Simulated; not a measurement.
## Optical response of CaIn2As2: ground state and bands

DFT, PBE, plane-wave PAW, default files, scalar-relativistic, ground state.

First the ground state: is it a metal or has it a gap?

input.yaml reads:

```yaml
crystal:
  lattice:
    - [4.1482014809, 0.0, 0.0]
    - [-2.0741007405, 3.5924478625, 0.0]
    - [0.0, 0.0, 17.726]
  atoms:
    - { symbol: In, position: [0.6666666667, 0.3333333333, 0.82802] }
    - { symbol: In, position: [0.3333333333, 0.6666666667, 0.32802] }
    - { symbol: In, position: [0.6666666667, 0.3333333333, 0.67198] }
    - { symbol: In, position: [0.3333333333, 0.6666666667, 0.17198] }
    - { symbol: As, position: [0.6666666667, 0.3333333333, 0.39638] }
    - { symbol: As, position: [0.3333333333, 0.6666666667, 0.89638] }
    - { symbol: As, position: [0.6666666667, 0.3333333333, 0.10362] }
    - { symbol: As, position: [0.3333333333, 0.6666666667, 0.60362] }
    - { symbol: Ca, position: [0.0, 0.0, 0.5] }
    - { symbol: Ca, position: [0.0, 0.0, 0.0] }
kpoints:
  mp_grid: { grid: [6, 6, 2] }
  band_path:
    path:
      - [[0.0, 0.0, 0.0], [0.5, 0.0, 0.0], [0.33333333, 0.33333333, 0.0], [0.0, 0.0, 0.0], [0.0, 0.0, 0.5], [0.5, 0.0, 0.5], [0.33333333, 0.33333333, 0.5], [0.0, 0.0, 0.5]]
      - [[0.5, 0.0, 0.5], [0.5, 0.0, 0.0]]
      - [[0.33333333, 0.33333333, 0.0], [0.33333333, 0.33333333, 0.5]]
    npoints: 6
scf:
  occupations: { method: fermi_dirac, width: 0.05 }
  n_extra_bands: 14
hamiltonian:
  xc: pbe
  pseudopotentials: { kind: paw }
output:
  forces: true
  stress: true
  populations: true
  write_bands: true
```

Started as:

```sh
> dft run input.yaml --threads 4 --pin off --max-ram 8192MiB --backend cpu --events-out ev --progress --plain --runs-dir out
```

Q: Predict the electronic bands.

The 132 valence electrons fill 66 bands exactly, which allows a gap.

Read-outs, printed or worked out from the files:

| Item | Value |
| --- | --- |
| volume | 264.2 Å³ |
| gap on the path | 0.06833 eV |
| least direct gap on the path | 0.06833 eV |

Electronic bands along the path, in eV, zero at the Fermi level; v1 is the highest filled band, c1 the lowest empty one:

```
    point     v4     v3     v2     v1    c1    c2    c3    c4
        Γ  -0.98  -0.85  -0.85  -0.03  0.04  1.11  1.12  1.17
  halfway  -1.87  -1.67  -1.48  -1.01  0.93  1.01  1.26  1.52
        M  -2.41  -2.34  -2.17  -1.69  0.20  0.70  0.75  1.02
  halfway  -2.56  -2.45  -2.37  -1.87  0.72  1.29  1.34  1.50
        K  -2.37  -2.37  -2.34  -2.34  0.94  1.11  1.11  1.73
  halfway  -2.35  -1.93  -1.38  -1.23  1.23  1.25  1.53  2.17
        Γ  -0.98  -0.85  -0.85  -0.03  0.04  1.11  1.12  1.17
  halfway  -0.96  -0.87  -0.87  -0.59  0.51  1.04  1.15  1.17
        A  -0.92  -0.92  -0.92  -0.92  0.85  0.85  1.16  1.16
  halfway  -1.74  -1.74  -1.15  -1.15  1.05  1.05  1.22  1.22
        L  -2.23  -2.23  -2.12  -2.12  0.65  0.65  0.91  0.91
  halfway  -2.55  -2.55  -2.06  -2.06  0.99  0.99  1.41  1.41
        H  -2.67  -2.67  -2.13  -2.13  1.06  1.06  1.25  1.25
  halfway  -2.31  -2.31  -1.24  -1.24  1.21  1.21  1.90  1.90
        A  -0.92  -0.92  -0.92  -0.92  0.85  0.85  1.16  1.16
jump to L  -2.23  -2.23  -2.12  -2.12  0.65  0.65  0.91  0.91
  halfway  -2.43  -2.29  -2.19  -1.82  0.36  0.75  0.76  1.03
        M  -2.41  -2.34  -2.17  -1.69  0.20  0.70  0.75  1.02
jump to K  -2.37  -2.37  -2.34  -2.34  0.94  1.11  1.11  1.73
  halfway  -2.54  -2.54  -2.19  -2.19  1.02  1.08  1.08  1.55
        H  -2.67  -2.67  -2.13  -2.13  1.06  1.06  1.25  1.25
```

Measured cost: 11 s on 4 threads of Intel Xeon Platinum 8259CL at 2.50GHz (Skylake/Cascade Lake), shared host (SCF and bands, PBE, CaIn2As2, 10 atoms, k-mesh 6×6×2, cutoff 420 eV).

[Logs are printed without paths, hosts, clocks, repeated set-up lines and the standing remarks that a program may print on its own settings, such as how far it seeks lower states.]

[Hosts, paths, dates, database ids (printed as entryN), source tags and the programs' standing remarks are cut or masked in the printed files.]
